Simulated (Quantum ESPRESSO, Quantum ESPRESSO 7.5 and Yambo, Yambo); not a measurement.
# Quasiparticle gap of BN (Fmm2) in Yambo

Aim: the G0W0 gap of BN (Fmm2) on LDA, step by step.

Main program and level: Quantum ESPRESSO 7.5 and Yambo 5.3.0; LDA and many-body steps on it, plane waves.

Report form: the programs' logs are mostly left out.

## 1. Set-up

It takes space group Fmm2 (No. 42, orthorhombic). Conventional cell: a = 2.503 Å, b = 6.991 Å, c = 4.332 Å, α = 90.00°, β = 90.00°, γ = 90.00°. B has 3 N at 1.44 Å nearest. N has 3 B at 1.44 Å nearest. Farther neighbours and most contacts between anions are not listed.

The cell and positions are those that the Materials Project relaxed with its own functionals (PBE, PBE+U or r2SCAN), kept fixed. This is not the form that BN usually takes at ambient conditions.

## 2. Ground state

This step: Quantum ESPRESSO 7.5; DFT, LDA, plane waves, norm-conserving pseudopotentials.

The ground-state density comes first.

Input file pw.in:

```
&control
  calculation = 'scf'
  prefix = 'x'
  outdir = 'o'
  pseudo_dir = 'pseudo'
/
&system
  ibrav = 0
  nat = 2
  ntyp = 2
  ecutwfc = 72.0
  nbnd = 9
  force_symmorphic = .true.
/
&electrons
  conv_thr = 1e-10
  electron_maxstep = 80
  mixing_beta = 0.5
/
ATOMIC_SPECIES
  B 10.81 B.upf
  N 14.007 N.upf
CELL_PARAMETERS angstrom
  0.0000000000 3.4953158300 2.1660912400
  1.2516321000 -0.0000000000 2.1660912400
  1.2516321000 3.4953158300 0.0000000000
ATOMIC_POSITIONS crystal
  B 0.0000486500 0.0000486500 0.9999513500
  N 0.6666666667 0.6666666667 0.3333333333
K_POINTS automatic
  10 10 10 0 0 0
```

The run is started by

```sh
$ OMP_NUM_THREADS=1 mpirun -n 4 pw.x -nk 4 -in pw.in > pw.out
```

Elapsed: 9.4 s, on 4 MPI ranks of Arm Neoverse V1, shared host; peak memory 0.21 GiB; 37 s of CPU time.

Numbers from this step:

* total energy: -365.1975 eV
* gap: 3.733 eV
* k of the valence top: 0.4, 0.3, -0.2
* k of the conduction bottom: 0, -0.5, -0.5
* least direct gap: 4.641 eV

The gap is indirect, with the least direct gap 0.91 eV higher.

## 3. Bands along the symmetry lines

The cheap functional maps the bands first; the places of the edges decide which points the dearer methods must see.

Input file pw.in:

```
&control
  calculation = 'bands'
  prefix = 'x'
  outdir = 'o'
  pseudo_dir = 'pseudo'
/
&system
  ibrav = 0
  nat = 2
  ntyp = 2
  ecutwfc = 72.0
  nbnd = 10
  force_symmorphic = .true.
/
&electrons
  conv_thr = 1e-9
  electron_maxstep = 80
  diago_full_acc = .true.
  diago_thr_init = 5e-6
/
ATOMIC_SPECIES
  B 10.81 B.upf
  N 14.007 N.upf
CELL_PARAMETERS angstrom
  0.0000000000 3.4953158300 2.1660912400
  1.2516321000 -0.0000000000 2.1660912400
  1.2516321000 3.4953158300 0.0000000000
ATOMIC_POSITIONS crystal
  B 0.0000486500 0.0000486500 0.9999513500
  N 0.6666666667 0.6666666667 0.3333333333
K_POINTS crystal
  77
  0.00000000 0.00000000 0.00000000 1
  0.06250000 0.00000000 0.06250000 1
  0.12500000 0.00000000 0.12500000 1
  0.18750000 0.00000000 0.18750000 1
  0.25000000 0.00000000 0.25000000 1
  0.31250000 0.00000000 0.31250000 1
  0.37500000 0.00000000 0.37500000 1
  0.43750000 0.00000000 0.43750000 1
  0.50000000 0.00000000 0.50000000 1
  0.56250000 0.06250000 0.50000000 1
  0.62500000 0.12500000 0.50000000 1
  0.68750000 0.18750000 0.50000000 1
  0.75000000 0.25000000 0.50000000 1
  0.81250000 0.31250000 0.50000000 1
  0.87500000 0.37500000 0.50000000 1
  0.93750000 0.43750000 0.50000000 1
  1.00000000 0.50000000 0.50000000 1
  0.93750000 0.50000000 0.43750000 1
  0.87500000 0.50000000 0.37500000 1
  0.81250000 0.50000000 0.31250000 1
  0.75000000 0.50000000 0.25000000 1
  0.68750000 0.50000000 0.18750000 1
  0.62500000 0.50000000 0.12500000 1
  0.56250000 0.50000000 0.06250000 1
  0.50000000 0.50000000 0.00000000 1
  0.43750000 0.43750000 0.00000000 1
  0.37500000 0.37500000 0.00000000 1
  0.31250000 0.31250000 0.00000000 1
  0.25000000 0.25000000 0.00000000 1
  0.18750000 0.18750000 0.00000000 1
  0.12500000 0.12500000 0.00000000 1
  0.06250000 0.06250000 0.00000000 1
  0.00000000 0.00000000 0.00000000 1
  0.00000000 0.04569108 0.04569108 1
  0.00000000 0.09138216 0.09138216 1
  0.00000000 0.13707324 0.13707324 1
  0.00000000 0.18276433 0.18276433 1
  0.00000000 0.22845541 0.22845541 1
  0.00000000 0.27414649 0.27414649 1
  0.00000000 0.31983757 0.31983757 1
  0.00000000 0.36552865 0.36552865 1
  1.00000000 0.63447135 0.63447135 1
  1.00000000 0.61766243 0.61766243 1
  1.00000000 0.60085351 0.60085351 1
  1.00000000 0.58404459 0.58404459 1
  1.00000000 0.56723568 0.56723568 1
  1.00000000 0.55042676 0.55042676 1
  1.00000000 0.53361784 0.53361784 1
  1.00000000 0.51680892 0.51680892 1
  1.00000000 0.50000000 0.50000000 1
  0.50000000 0.00000000 0.50000000 1
  0.50000000 0.03767687 0.53767688 1
  0.50000000 0.07535375 0.57535375 1
  0.50000000 0.11303062 0.61303062 1
  0.50000000 0.15070750 0.65070750 1
  0.50000000 0.18838437 0.68838438 1
  0.50000000 0.22606125 0.72606125 1
  0.50000000 0.26373812 0.76373812 1
  0.50000000 0.30141500 0.80141500 1
  0.50000000 0.69858500 0.19858500 1
  0.50000000 0.67376188 0.17376188 1
  0.50000000 0.64893875 0.14893875 1
  0.50000000 0.62411562 0.12411563 1
  0.50000000 0.59929250 0.09929250 1
  0.50000000 0.57446938 0.07446938 1
  0.50000000 0.54964625 0.04964625 1
  0.50000000 0.52482312 0.02482313 1
  0.50000000 0.50000000 0.00000000 1
  0.00000000 0.00000000 0.00000000 1
  0.06250000 0.06250000 0.06250000 1
  0.12500000 0.12500000 0.12500000 1
  0.18750000 0.18750000 0.18750000 1
  0.25000000 0.25000000 0.25000000 1
  0.31250000 0.31250000 0.31250000 1
  0.37500000 0.37500000 0.37500000 1
  0.43750000 0.43750000 0.43750000 1
  0.50000000 0.50000000 0.50000000 1
```

The job ended after 2.4 s (4 MPI ranks; peak memory 0.17 GiB).

Numbers from this step:

* gap: 3.609 eV
* k of the valence top: 0.5, 0.6489, 0.1489
* k of the conduction bottom: 1, 0.5, 0.5
* least direct gap: 4.454 eV

The gap is 3.609 eV, −0.124 eV from the run before at this level.

Electronic bands along the path, in eV, zero at the top of the highest filled band; v1 is the highest filled band, c1 the lowest empty one:

```tsv
point	v4	v3	v2	v1	c1	c2	c3	c4
Γ	-17.72	-4.58	-1.51	-1.50	4.48	11.42	11.48	12.70
halfway	-17.62	-5.53	-1.51	-1.51	6.59	11.43	11.44	12.48
Y	-17.51	-6.29	-1.53	-1.50	9.17	11.37	11.45	11.92
halfway	-16.37	-5.17	-4.65	-3.17	7.92	10.46	13.52	15.05
T	-14.43	-8.93	-4.36	-1.56	3.61	9.90	14.02	18.18
halfway	-14.49	-9.03	-4.34	-1.10	4.45	9.76	13.23	14.53
Z	-14.54	-9.13	-4.32	-0.59	5.62	9.32	11.76	13.41
halfway	-16.55	-5.27	-3.13	-3.10	6.34	9.58	11.10	15.94
Γ	-17.72	-4.58	-1.51	-1.50	4.48	11.42	11.48	12.70
halfway	-15.90	-6.12	-4.46	-2.32	7.47	7.62	12.71	14.98
Σ0	-13.93	-8.25	-6.91	-0.60	4.01	11.96	13.32	16.95
jump to U0	-13.93	-8.25	-6.91	-0.60	4.01	11.96	13.32	16.95
halfway	-14.27	-8.74	-5.28	-1.28	3.76	11.26	13.29	17.70
T	-14.43	-8.93	-4.36	-1.56	3.61	9.90	14.02	18.18
jump to Y	-17.51	-6.29	-1.53	-1.50	9.17	11.37	11.45	11.92
halfway	-16.27	-5.14	-4.50	-3.74	8.22	11.84	12.99	13.90
C0	-13.99	-8.19	-7.03	-0.49	4.82	12.74	13.34	14.49
jump to A0	-13.99	-8.19	-7.03	-0.49	4.82	12.74	13.34	14.49
halfway	-14.19	-8.69	-6.04	-0.18	5.28	11.30	12.48	14.53
Z	-14.54	-9.13	-4.32	-0.59	5.62	9.32	11.76	13.41
jump to Γ	-17.72	-4.58	-1.51	-1.50	4.48	11.42	11.48	12.70
halfway	-16.52	-5.22	-3.37	-3.14	6.73	9.30	11.09	15.88
L	-14.49	-9.04	-4.33	-1.10	4.42	9.80	12.89	15.19
```

## 4. Empty states on the mesh, 6×6×6 mesh, 227 bands

The sums over transitions need many empty states on a uniform mesh; this step solves for them.

Input file pw.in:

```
&control
  calculation = 'nscf'
  prefix = 'x'
  outdir = 'o'
  pseudo_dir = 'pseudo'
/
&system
  ibrav = 0
  nat = 2
  ntyp = 2
  ecutwfc = 72.0
  nbnd = 227
  force_symmorphic = .true.
/
&electrons
  conv_thr = 1e-9
  electron_maxstep = 80
  diago_full_acc = .true.
  diago_thr_init = 5e-6
/
ATOMIC_SPECIES
  B 10.81 B.upf
  N 14.007 N.upf
CELL_PARAMETERS angstrom
  0.0000000000 3.4953158300 2.1660912400
  1.2516321000 -0.0000000000 2.1660912400
  1.2516321000 3.4953158300 0.0000000000
ATOMIC_POSITIONS crystal
  B 0.0000486500 0.0000486500 0.9999513500
  N 0.6666666667 0.6666666667 0.3333333333
K_POINTS automatic
  6 6 6 0 0 0
```

It took 46 s on 4 MPI ranks; peak memory 0.3 GiB.

This step gave:

* gap: 3.680 eV
* k of the valence top: -0.5, 0.3333, -0.1667
* k of the conduction bottom: 0, -0.5, -0.5
* least direct gap: 4.442 eV
* k points computed: 46
* lowest point of the top converged band, above the valence top: 281.6864 eV

On this mesh the gap is 3.680 eV.

## 5. Conversion and set-up

This step: Yambo 5.3.0; conversion and set-up on LDA, plane waves, norm-conserving pseudopotentials.

The states are converted to the many-body program's format and the q mesh is built.

The run is started by

```sh
$ (cd o/x.save; p2y > p2y.log; mv SAVE ../..); yambo > setup.log
```

## 6. Screening and self-energy, 6×6×6 mesh, 227 bands, screening to 353.7 eV

Now the one-shot GW correction: screening in the RPA, then the self-energy of the levels asked for.

This step: G0W0 on LDA, plane waves, norm-conserving pseudopotentials.

Input file gw3.in:

```
HF_and_locXC
gw0
dyson
ppa
em1d
rim_cut
RandQpts= 1000000
RandGvec= 1 RL
EXXRLvcs= 72 Ry
VXCRLvcs= 288 Ry
Chimod= "HARTREE"
% BndsRnXp
 1 | 227 |
%
NGsBlkXp= 26 Ry
% LongDrXp
 1 | 1 | 1 |
%
% GbndRnge
 1 | 227 |
%
DysSolver= "n"
ExtendOut
PPAPntXp= 27.21138 eV
% QPkrange
 45 | 45 | 3 | 6 |
 13 | 13 | 3 | 6 |
 10 | 10 | 3 | 6 |
 1 | 1 | 3 | 6 |
%
```

The run is started by

```sh
$ OMP_NUM_THREADS=1 mpirun -n 4 yambo -F gw3.in -J gw3 -C gw3 > gw3.log
```

Numbers from this step:

- G0W0 gap on the mesh: 5.482 eV
- starting gap on the mesh: 3.680 eV
- k of the valence top: -0.5, 0.3333, -0.1667
- k of the conduction bottom: 0, -0.5, -0.5
- least direct G0W0 gap on the computed points: 6.334 eV
- Z at the valence top: 0.8077
- Z at the conduction bottom: 0.8429

The gap on the mesh goes from 3.68 eV to 5.48 eV, a correction of +1.80 eV. The start differs from the 3.73 eV found before because the two sample other k points.

Limits: finite bands, cutoff and mesh; coarse k mesh. v1 is the top filled band, c1 the lowest empty one. Levels before and after the correction, in eV, zero at the valence-band top of each column:

```tsv
	conduction bottom	valence top
Kohn-Sham	3.68	0.00
G0W0	5.48	0.00
```

```tsv
	level	energy (eV)
Kohn-Sham	(0 -0.5 -0.5) v2	-4.289
Kohn-Sham	(0 -0.5 -0.5) v1	-1.490
Kohn-Sham	(0 -0.5 -0.5) c1	3.680
Kohn-Sham	(0 -0.5 -0.5) c2	9.967
Kohn-Sham	(-0.5 0.333 -0.167) v2	-7.203
Kohn-Sham	(-0.5 0.333 -0.167) v1	0.000
Kohn-Sham	(-0.5 0.333 -0.167) c1	4.796
Kohn-Sham	(-0.5 0.333 -0.167) c2	12.491
G0W0	(0 -0.5 -0.5) v2	-4.913
G0W0	(0 -0.5 -0.5) v1	-1.693
G0W0	(0 -0.5 -0.5) c1	5.482
G0W0	(0 -0.5 -0.5) c2	12.026
G0W0	(-0.5 0.333 -0.167) v2	-8.272
G0W0	(-0.5 0.333 -0.167) v1	0.000
G0W0	(-0.5 0.333 -0.167) c1	6.708
G0W0	(-0.5 0.333 -0.167) c2	14.611
```

## 7. Where the time went

Times are wall times on the hardware named with each run, good to a factor of about two.

```tsv
step	time	memory (GiB)
ground state	9.4 s	0.21
bands along the symmetry lines	2.4 s	0.17
empty states on the mesh	46 s	0.3
```

## 8. Results

| Quantity | Value |
| --- | --- |
| LDA gap | 3.61 eV, indirect |
| G0W0 gap on the mesh | 5.48 eV |
| G0W0 gap over the zone (rigid shift) | 5.41 eV |
| GW settings | 6×6×6 mesh, 227 bands, screening to 353.7 eV, Godby-Needs plasmon pole |
| known limits | not at the basis limit; coarse k mesh |

What this shows: G0W0 moves the gap on the mesh from 3.68 eV to 5.48 eV (+1.80 eV), with Z of 0.81 and 0.84 at the edges. The mesh misses the band edges by 0.07 eV in all; a rigid shift gives 5.41 eV for the zone. The dearest step here is «screening and self-energy». Bands and cutoff are finite, so the gap is not at the basis limit. The miss can reach some tenths of an eV and take either sign; the mesh is an error of its own. A denser mesh or path gives a starting gap of 3.61 eV: the GW mesh misses a band edge, so its gaps are not the fundamental one. The 6×6×6 mesh is coarse for this cell, which bears on the long-range parts of exchange and screening.

[Paths, hosts, dates, memory and timing lines, banners, echoed tables and standing remarks are left out of the program output.]

[Logs are printed without paths, hosts, clocks, repeated set-up lines and the standing remarks that a program may print on its own settings, such as how far it seeks lower states.]

[Runs of the session that timed out or met a known fault of the program may be left out.]

[Hosts, paths, dates, database ids (printed as entryN), source tags and the programs' standing remarks are cut or masked in the printed files.]
